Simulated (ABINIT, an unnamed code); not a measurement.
# A GW chain in ABINIT: Sr2GaSbO6 (Fm-3m)

Wanted: ground state, empty states, screening and self-energy for Sr2GaSbO6 (Fm-3m).

Program: ABINIT 10.8.3. Level of theory: LDA and many-body steps on it, plane waves. Results are calculated unless marked as measured.

## Step 1: Starting point

It takes space group Fm-3m (No. 225, cubic). The conventional cell has a = 7.977 Å, b = 7.977 Å, c = 7.977 Å, α = 90.00°, β = 90.00°, γ = 90.00°. Nearest to Sr lie 12 O at 2.82 Å. Nearest to Ga lie 6 O at 2.00 Å. Nearest to Sb lie 6 O at 1.99 Å. Nearest to O lie 1 Sb at 1.99 Å and 1 Ga at 2.00 Å and 4 Sr at 2.82 Å. Farther neighbours and most contacts between anions are not listed.

The cell and positions are those that the Materials Project relaxed with its own functionals (PBE, PBE+U or r2SCAN), kept fixed. Spin-orbit coupling is left out unless a step names it.

## Step 2: Ground state

This step: ABINIT 10.8.3; DFT, LDA, plane waves, norm-conserving pseudopotentials.

The ground-state density comes first.

File run.abi:

```
acell 3*1.0 Angstrom
rprim 
  -0.000000000000 3.988719000000 3.988719000000
  3.988719000000 0.000000000000 3.988719000000
  3.988719000000 3.988719000000 0.000000000000
ntypat 4
znucl 38 31 51 8
natom 10
typat 1 1 2 3 4 4 4 4 4 4
xred 
  0.250000000000 0.250000000000 0.250000000000
  0.750000000000 0.750000000000 0.750000000000
  0.000000000000 0.000000000000 0.000000000000
  0.500000000000 0.500000000000 0.500000000000
  0.749888000000 0.250112000000 0.749888000000
  0.250112000000 0.250112000000 0.749888000000
  0.749888000000 0.749888000000 0.250112000000
  0.749888000000 0.250112000000 0.250112000000
  0.250112000000 0.749888000000 0.250112000000
  0.250112000000 0.749888000000 0.749888000000
pp_dirpath "pseudos"
pseudos "Sr.upf, Ga.upf, Sb.upf, O.upf"
ecut 36
ngkpt 4 4 4
nshiftk 1
shiftk 0 0 0
kptopt 1
chksymbreak 0
nband 51
occopt 1
tolvrs 1e-10
nstep 60
prtwf 0
optforces 0
optstress 0
indata_prefix "in"
outdata_prefix "out"
tmpdata_prefix "tmp"
```

Started as:

```
> OMP_NUM_THREADS=1 mpirun -n 4 abinit run.abi > log
```

Numbers of over 12 decimals in the logs are rounded to 6 here.

The log of the run:

```text
.Version 10.8.3 of ABINIT. v10.8.2 released Aug 2026.

 Symmetries : space group Fm -3 m (#225); Bravais cF (face-center cubic)
================================================================================
 Values of the parameters that define the memory need of the present run
     intxc =       0    ionmov =       0      iscf =       7    lmnmax =       6
     lnmax =       6     mgfft =      60  mpssoang =       3    mqgrid =    3001
     natom =      10  nloc_mem =       1    nspden =       1   nspinor =       1
    nsppol =       1      nsym =      48    n1xccc =    2501    ntypat =       4
    occopt =       1   xclevel =       1
-    mband =          51        mffmem =           1         mkmem =           2
       mpw =        8868          nfft =      216000          nkpt =           8
================================================================================
  Rough estimation (10% accuracy) of disk space for files :
================================================================================

--------------------------------------------------------------------------------
------------- Echo of variables that govern the present computation ------------
--------------------------------------------------------------------------------
 -outvars: echo values of preprocessed input variables --------
            acell      1.8897261259E+00  1.8897261259E+00  1.8897261259E+00 Bohr

      chksymbreak           0
             ecut      3.60000000E+01 Hartree
-          fftalg         312

              ixc       -1012
              kpt      0.00000000E+00  0.00000000E+00  0.00000000E+00
                       2.50000000E-01  0.00000000E+00  0.00000000E+00
                       5.00000000E-01  0.00000000E+00  0.00000000E+00
                       2.50000000E-01  2.50000000E-01  0.00000000E+00
                       5.00000000E-01  2.50000000E-01  0.00000000E+00
                      -2.50000000E-01  2.50000000E-01  0.00000000E+00
                       5.00000000E-01  5.00000000E-01  0.00000000E+00
                      -2.50000000E-01  5.00000000E-01  2.50000000E-01
         kptrlatt        4    0    0      0    4    0      0    0    4
          kptrlen      4.26390282E+01
P           mkmem           2
            natom          10
            nband          51
            ngfft          60      60      60
             nkpt           8
            nstep          60
             nsym          48
           ntypat           4
              occ      2.000000  2.000000  2.000000  2.000000  2.000000  2.000000
                       2.000000  2.000000  2.000000  2.000000  2.000000  2.000000
                       2.000000  2.000000  2.000000  2.000000  2.000000  2.000000
                       2.000000  2.000000  2.000000  2.000000  2.000000  2.000000
                       2.000000  2.000000  2.000000  2.000000  2.000000  2.000000
                       2.000000  2.000000  2.000000  2.000000  2.000000  2.000000
                       2.000000  2.000000  2.000000  2.000000  2.000000  2.000000
                       0.000000  0.000000  0.000000  0.000000  0.000000  0.000000
                       0.000000  0.000000  0.000000
        optforces           0
        optstress           0
            prtwf           0
            rprim     -0.0000000000E+00  3.9887190000E+00  3.9887190000E+00
                       3.9887190000E+00  0.0000000000E+00  3.9887190000E+00
                       3.9887190000E+00  3.9887190000E+00  0.0000000000E+00
          spgroup         225

           tolvrs      1.00000000E-10

             xred      2.5000000000E-01  2.5000000000E-01  2.5000000000E-01
[...]
znucl       38.00000   31.00000   51.00000    8.00000

================================================================================

 chkinp: Checking input parameters for consistency.

================================================================================
== DATASET  1 ==================================================================
-   mpi_nproc: 4, omp_nthreads: 1 (-1 if OMP is not activated)

--- !DatasetInfo
iteration_state: {dtset: 1, }
dimensions: {natom: 10, nkpt: 8, mband: 51, nsppol: 1, nspinor: 1, nspden: 1, mpw: 8868, }
cutoff_energies: {ecut:  36.0, pawecutdg:  -1.0, }
electrons: {nelect:   8.40000000E+01, charge:   0.00000000E+00, occopt:   1.00000000E+00, tsmear:   1.00000000E-02, }

 Real(R)+Recip(G) space primitive vectors, cartesian coordinates (Bohr,Bohr^-1):
 R(1)=  0.0000000  7.5375865  7.5375865  G(1)= -0.0663342  0.0663342  0.0663342
 R(2)=  7.5375865  0.0000000  7.5375865  G(2)=  0.0663342 -0.0663342  0.0663342
 R(3)=  7.5375865  7.5375865  0.0000000  G(3)=  0.0663342  0.0663342 -0.0663342
 Unit cell volume ucvol=  8.5649912E+02 bohr^3
 Angles (23,13,12)=  6.00000000E+01  6.00000000E+01  6.00000000E+01 degrees

 getcut: wavevector=  0.0000  0.0000  0.0000  ngfft=  60  60  60
         ecut(hartree)=     36.000   => boxcut(ratio)=   2.08395

--- Pseudopotential description ------------------------------------------------
- Sr Generated using ONCVPSP code by D. R. Hamann
- 38.00000  10.00000  180309                  znucl, zion, pspdat
12 -1012 2 -1 1812                            pspcod,pspxc,lmax,lloc,mmax
     nproj     2     2     2
  pspatm : epsatm=   12.22067766
         --- l  ekb(1:nproj) -->
[...]
nproj     2     2     1
  pspatm : epsatm=    6.27558587
         --- l  ekb(1:nproj) -->
[...]
2   -1.033686
 pspatm: atomic psp has been read  and splines computed

   9.51208630E+03                                ecore*ucvol(ha*bohr**3)
--------------------------------------------------------------------------------

_setup2: Arith. and geom. avg. npw (full set) are    8832.641    8832.606

================================================================================

--- !BeginCycle
iteration_state: {dtset: 1, }
solver: {iscf: 7, nstep: 60, nline: 4, wfoptalg: 0, }
tolerances: {tolvrs: 1.00E-10, }

     iter   Etot(hartree)      deltaE(h)  residm     vres2
 ETOT  1  -329.60068906502    -3.296E+02 4.108E-01 1.396E+04
 ETOT  2  -332.09849457018    -2.498E+00 4.564E-02 2.200E+04
 ETOT  3  -334.75294109134    -2.654E+00 3.851E-02 3.152E+03
 ETOT  4  -334.86400336002    -1.111E-01 1.210E-02 2.179E+03
 ETOT  5  -335.01640431244    -1.524E-01 4.892E-03 4.672E+02
 ETOT  6  -335.03591681118    -1.951E-02 8.110E-03 1.950E+02
 ETOT  7  -335.04890637366    -1.299E-02 2.865E-03 1.359E+01
 ETOT  8  -335.04986991020    -9.635E-04 4.181E-03 5.635E-01
 ETOT  9  -335.04991142355    -4.151E-05 1.148E-03 5.808E-03
 ETOT 10  -335.04991185110    -4.276E-07 1.338E-03 2.149E-04
 ETOT 11  -335.04991186707    -1.597E-08 2.676E-04 5.415E-06
 ETOT 12  -335.04991186747    -4.086E-10 5.436E-04 3.139E-09
 ETOT 13  -335.04991186746     1.234E-11 1.603E-04 7.517E-10
 ETOT 14  -335.04991186749    -2.564E-11 4.737E-04 2.402E-11

 At SCF step   14       vres2   =  2.40E-11 < tolvrs=  1.00E-10 =>converged.

--- !ResultsGS
iteration_state: {dtset: 1, }
comment   : Summary of ground state results
lattice_vectors:
- [ -0.0000000,   7.5375865,   7.5375865, ]
- [  7.5375865,   0.0000000,   7.5375865, ]
- [  7.5375865,   7.5375865,   0.0000000, ]
lattice_lengths: [  10.65976,   10.65976,   10.65976, ]
lattice_angles: [ 60.000,  60.000,  60.000, ] # degrees, (23, 13, 12)
lattice_volume:   8.5649912E+02
convergence: {deltae: -2.564E-11, res2:  2.402E-11, residm:  4.737E-04, diffor:  0.000E+00, }
etotal    :  -3.35049912E+02
entropy   :   0.00000000E+00
fermie    :   2.15196745E-01
cartesian_stress_tensor: null
pressure_GPa: null
xred      :
- [  2.5000E-01,   2.5000E-01,   2.5000E-01, Sr]
- [  7.5000E-01,   7.5000E-01,   7.5000E-01, Sr]
- [  0.0000E+00,   0.0000E+00,   0.0000E+00, Ga]
- [  5.0000E-01,   5.0000E-01,   5.0000E-01, Sb]
- [  7.4989E-01,   2.5011E-01,   7.4989E-01,  O]
- [  2.5011E-01,   2.5011E-01,   7.4989E-01,  O]
- [  7.4989E-01,   7.4989E-01,   2.5011E-01,  O]
- [  7.4989E-01,   2.5011E-01,   2.5011E-01,  O]
- [  2.5011E-01,   7.4989E-01,   2.5011E-01,  O]
- [  2.5011E-01,   7.4989E-01,   7.4989E-01,  O]
cartesian_forces: null
force_length_stats: {min: null, max: null, mean: null, }

 Integrated electronic density in atomic spheres:
 ------------------------------------------------
 Atom  Sphere_radius  Integrated_density
[...]
================================================================================

 ----iterations are completed or convergence reached----

 Mean square residual over all n,k,spin=   39.857E-07; max=  47.373E-05
 reduced coordinates (array xred) for   10 atoms
[...]
0.749888000000      0.749888000000      0.250112000000
       0.749888000000      0.250112000000      0.250112000000
       0.250112000000      0.749888000000      0.250112000000
       0.250112000000      0.749888000000      0.749888000000
 rms dE/dt=  0.0000E+00; max dE/dt=  0.0000E+00; dE/dt below (all hartree)
    1       0.000000000000      0.000000000000      0.000000000000
    2       0.000000000000      0.000000000000      0.000000000000
    3       0.000000000000      0.000000000000      0.000000000000
    4       0.000000000000      0.000000000000      0.000000000000
    5       0.000000000000      0.000000000000      0.000000000000
    6       0.000000000000      0.000000000000      0.000000000000
    7       0.000000000000      0.000000000000      0.000000000000
    8       0.000000000000      0.000000000000      0.000000000000
    9       0.000000000000      0.000000000000      0.000000000000
   10       0.000000000000      0.000000000000      0.000000000000

 cartesian coordinates (angstrom) at end:
[...]
6      3.988719     3.988719     1.995253
    7      3.988719     3.988719     5.982185
    8      1.995253     3.988719     3.988719
    9      3.988719     1.995253     3.988719
   10      5.982185     3.988719     3.988719
 length scales=  1.889726125908  1.889726125908  1.889726125908 bohr
              =  1.000000000000  1.000000000000  1.000000000000 angstroms
 prteigrs : about to open file out_EIG
 Fermi (or HOMO) energy (hartree) =   0.21520   Average Vxc (hartree)=  -0.43634
 Eigenvalues (hartree) for nkpt=   8  k points:
 kpt#   1, nband= 51, wtk=  0.01563, kpt=  0.0000  0.0000  0.0000 (reduced coord)
  -0.98256   -0.98077   -0.83569   -0.83569   -0.82816   -0.82816   -0.82816   -0.46009
  -0.39428   -0.39428   -0.39428   -0.37118   -0.37118   -0.32992   -0.32992   -0.32992
  -0.32200   -0.32200   -0.32200   -0.27303   -0.27303   -0.27303   -0.25802   -0.25802
  -0.15190    0.01477    0.01477    0.01477    0.11613    0.11613    0.11613    0.17306
   0.17306    0.17381    0.17381    0.17381    0.18538    0.18538    0.18538    0.21520
   0.21520    0.21520    0.23558    0.40868    0.40868    0.41800    0.41800    0.41800
   0.43503    0.48379    0.48379
 prteigrs : prtvol=0 or 1, do not print more k-points.

--- !EnergyTerms
iteration_state     : {dtset: 1, }
comment             : Components of total free energy in Hartree
kinetic             :  2.02094837995454E+02
hartree             :  7.69922122406765E+01
xc                  : -8.47368339202024E+01
Ewald energy        : -2.33017484594842E+02
psp_core            :  1.11057746915565E+01
local_psp           : -2.43198351310148E+02
non_local_psp       : -6.42900669699829E+01
total_energy        : -3.35049911867488E+02
total_energy_eV     : -9.11717256350811E+03
band_energy         : -1.94150114358474E+01

== END DATASET(S) ==============================================================
================================================================================

 -outvars: echo values of variables after computation  --------
           etotal     -3.3504991187E+02
            nband          51
             nkpt           8
          spgroup         225
 [... the other variables as echoed above ...]

 Calculation completed.
```

Wall time 2.1 min (4 MPI ranks of Arm Neoverse N1, shared host); peak memory 0.5 GiB; 8.5 min of CPU time.

Numbers from this step:

| Property | Result |
| --- | --- |
| total energy | -9117.1726 eV |
| gap | 0.5546 eV |
| k of the valence top | 0, 0, 0 |
| k of the conduction bottom | 0, 0, 0 |
| least direct gap | 0.5546 eV |

The gap is direct, at Γ.

## Step 3: Empty states on the mesh, 2×2×2 mesh, 114 bands

The sums over transitions need many empty states on a uniform mesh; this step solves for them.

Edit run.abi of step 2 so:

```diff
@@ -23,3 +23,3 @@
 ecut 36
-ngkpt 4 4 4
+ngkpt 2 2 2
 nshiftk 1
@@ -28,9 +28,10 @@
 chksymbreak 0
-nband 51
-occopt 1
-tolvrs 1e-10
+iscf -2
+irdden 1
+istwfk *1
+nband 114
+nbdbuf 10
+tolwfr 1e-09
 nstep 60
-prtwf 0
-optforces 0
-optstress 0
+prtvol 0
 indata_prefix "in"
```

The log of the run:

```text
.Version 10.8.3 of ABINIT. v10.8.2 released Aug 2026.

 Symmetries : space group Fm -3 m (#225); Bravais cF (face-center cubic)
[... echo of the input left out ...]
== DATASET  1 ==================================================================
-   mpi_nproc: 4, omp_nthreads: 1 (-1 if OMP is not activated)
-    --> not optimal distribution: autoparal keyword recommended in input file <--

--- !DatasetInfo
iteration_state: {dtset: 1, }
dimensions: {natom: 10, nkpt: 3, mband: 114, nsppol: 1, nspinor: 1, nspden: 1, mpw: 8904, }
cutoff_energies: {ecut:  36.0, pawecutdg:  -1.0, }
electrons: {nelect:   8.40000000E+01, charge:   0.00000000E+00, occopt:   1.00000000E+00, tsmear:   1.00000000E-02, }

 Real(R)+Recip(G) space primitive vectors, cartesian coordinates (Bohr,Bohr^-1):
 R(1)=  0.0000000  7.5375865  7.5375865  G(1)= -0.0663342  0.0663342  0.0663342
 R(2)=  7.5375865  0.0000000  7.5375865  G(2)=  0.0663342 -0.0663342  0.0663342
 R(3)=  7.5375865  7.5375865  0.0000000  G(3)=  0.0663342  0.0663342 -0.0663342
 Unit cell volume ucvol=  8.5649912E+02 bohr^3
 Angles (23,13,12)=  6.00000000E+01  6.00000000E+01  6.00000000E+01 degrees

 getcut: wavevector=  0.0000  0.0000  0.0000  ngfft=  60  60  60
         ecut(hartree)=     36.000   => boxcut(ratio)=   2.08395

--- Pseudopotential description ------------------------------------------------
- Sr Generated using ONCVPSP code by D. R. Hamann
- 38.00000  10.00000  180309                  znucl, zion, pspdat
12 -1012 2 -1 1812                            pspcod,pspxc,lmax,lloc,mmax
     nproj     2     2     2
  pspatm : epsatm=   12.22067766
         --- l  ekb(1:nproj) -->
             0   10.067142    1.054393
             1    7.520551    1.675795
             2    4.085003    0.971115
 pspatm: atomic psp has been read  and splines computed

- Ga Generated using ONCVPSP code by D. R. Hamann
- 31.00000  13.00000  180309                  znucl, zion, pspdat
12 -1012 2 -1 1858                            pspcod,pspxc,lmax,lloc,mmax
     nproj     2     2     2
  pspatm : epsatm=   24.58383104
         --- l  ekb(1:nproj) -->
[...]
pspatm: atomic psp has been read  and splines computed

- Sb Generated using ONCVPSP code by D. R. Hamann
- 51.00000  15.00000  180309                  znucl, zion, pspdat
12 -1012 2 -1 1416                            pspcod,pspxc,lmax,lloc,mmax
     nproj     2     2     2
  pspatm : epsatm=   26.56042106
         --- l  ekb(1:nproj) -->
[...]
pspatm: atomic psp has been read  and splines computed

- O Generated using ONCVPSP code by D. R. Hamann
-  8.00000   6.00000  201201                  znucl, zion, pspdat
12 -1012 2 -1 926                             pspcod,pspxc,lmax,lloc,mmax
     nproj     2     2     1
  pspatm : epsatm=    6.27558587
         --- l  ekb(1:nproj) -->
[...]
2   -1.033686
[...]
1.95E-05  1.28E-05
 -9.8256E-01 -9.8077E-01 -8.3569E-01 -8.3569E-01 -8.2816E-01 -8.2816E-01
 -8.2816E-01 -4.6009E-01 -3.9428E-01 -3.9428E-01 -3.9428E-01 -3.7118E-01
 -3.7118E-01 -3.2992E-01 -3.2992E-01 -3.2992E-01 -3.2200E-01 -3.2200E-01
[...]
1.2937E+00  1.2937E+00  1.3291E+00  1.3356E+00  1.3356E+00  1.3356E+00
  1.3368E+00  1.3368E+00  1.3459E+00  1.3807E+00  1.3817E+00  1.3830E+00
 prteigrs : prtvol=0 or 1, do not print more k-points.

--- !ResultsGS
iteration_state: {dtset: 1, }
comment   : Summary of ground state results
lattice_vectors:
- [ -0.0000000,   7.5375865,   7.5375865, ]
- [  7.5375865,   0.0000000,   7.5375865, ]
- [  7.5375865,   7.5375865,   0.0000000, ]
lattice_lengths: [  10.65976,   10.65976,   10.65976, ]
lattice_angles: [ 60.000,  60.000,  60.000, ] # degrees, (23, 13, 12)
lattice_volume:   8.5649912E+02
convergence: {deltae:  0.000E+00, res2:  0.000E+00, residm:  9.973E-10, diffor:  0.000E+00, }
etotal    :  -3.35049912E+02
entropy   :   0.00000000E+00
fermie    :   2.15196745E-01
cartesian_stress_tensor: null
pressure_GPa: null
xred      :
- [  2.5000E-01,   2.5000E-01,   2.5000E-01, Sr]
- [  7.5000E-01,   7.5000E-01,   7.5000E-01, Sr]
- [  0.0000E+00,   0.0000E+00,   0.0000E+00, Ga]
- [  5.0000E-01,   5.0000E-01,   5.0000E-01, Sb]
- [  7.4989E-01,   2.5011E-01,   7.4989E-01,  O]
- [  2.5011E-01,   2.5011E-01,   7.4989E-01,  O]
- [  7.4989E-01,   7.4989E-01,   2.5011E-01,  O]
- [  7.4989E-01,   2.5011E-01,   2.5011E-01,  O]
- [  2.5011E-01,   7.4989E-01,   2.5011E-01,  O]
- [  2.5011E-01,   7.4989E-01,   7.4989E-01,  O]
cartesian_forces: null
force_length_stats: {min: null, max: null, mean: null, }

 Integrated electronic density in atomic spheres:
 ------------------------------------------------
 Atom  Sphere_radius  Integrated_density
[...]
================================================================================

 ----iterations are completed or convergence reached----

 Mean square residual over all n,k,spin=   52.804E-11; max=  99.726E-11
 reduced coordinates (array xred) for   10 atoms
[...]
0.250112000000      0.749888000000      0.250112000000
       0.250112000000      0.749888000000      0.749888000000

 cartesian coordinates (angstrom) at end:
    1      1.994360     1.994360     1.994360
    2      5.983079     5.983079     5.983079
    3      0.000000     0.000000     0.000000
[...]
9      3.988719     1.995253     3.988719
   10      5.982185     3.988719     3.988719
 length scales=  1.889726125908  1.889726125908  1.889726125908 bohr
              =  1.000000000000  1.000000000000  1.000000000000 angstroms
 prteigrs : about to open file out_EIG
 Eigenvalues (hartree) for nkpt=   3  k points:
 kpt#   1, nband=114, wtk=  0.12500, kpt=  0.0000  0.0000  0.0000 (reduced coord)
[...]
1.25849    1.25849    1.25849    1.27892    1.27892    1.27892    1.29366    1.29366
   1.32913    1.33564    1.33564    1.33564    1.33676    1.33676    1.34589    1.38072
   1.38173    1.38297
 prteigrs : prtvol=0 or 1, do not print more k-points.

== END DATASET(S) ==============================================================
================================================================================

 -outvars: echo values of variables after computation  --------
            nband         114
             nkpt           3
          spgroup         225
 [... the other variables as echoed above ...]

 Calculation completed.
```

Elapsed: 84 s, on 4 MPI ranks; peak memory 0.4 GiB.

This step gave:

* gap: 0.5546 eV
* k of the valence top: 0, 0, 0
* k of the conduction bottom: 0, 0, 0
* least direct gap: 0.5546 eV
* k points computed: 3
* lowest point of the top converged band, above the valence top: 29.35 eV

On this mesh the gap is 0.555 eV.

(Continued in part 2 of 2.)

[Paths, hosts, dates, memory and timing lines, banners, echoed tables and standing remarks are left out of the program output.]

[Logs are printed without paths, hosts, clocks, repeated set-up lines and the standing remarks that a program may print on its own settings, such as how far it seeks lower states.]

[Runs of the session that timed out or met a known fault of the program may be left out.]

[Hosts, paths, dates, database ids (printed as entryN), source tags and the programs' standing remarks are cut or masked in the printed files.]

[G0W0 gaps are taken among the corrected bands and points alone; a level outside them can change the order at an edge.]

[Where the unnamed code stands beside ABINIT at settings called matched, ABINIT's density can come from a denser mesh and the files from another edition; pairs whose starting gaps differed by over 0.03 eV were left out, so agreement reads better than it is.]
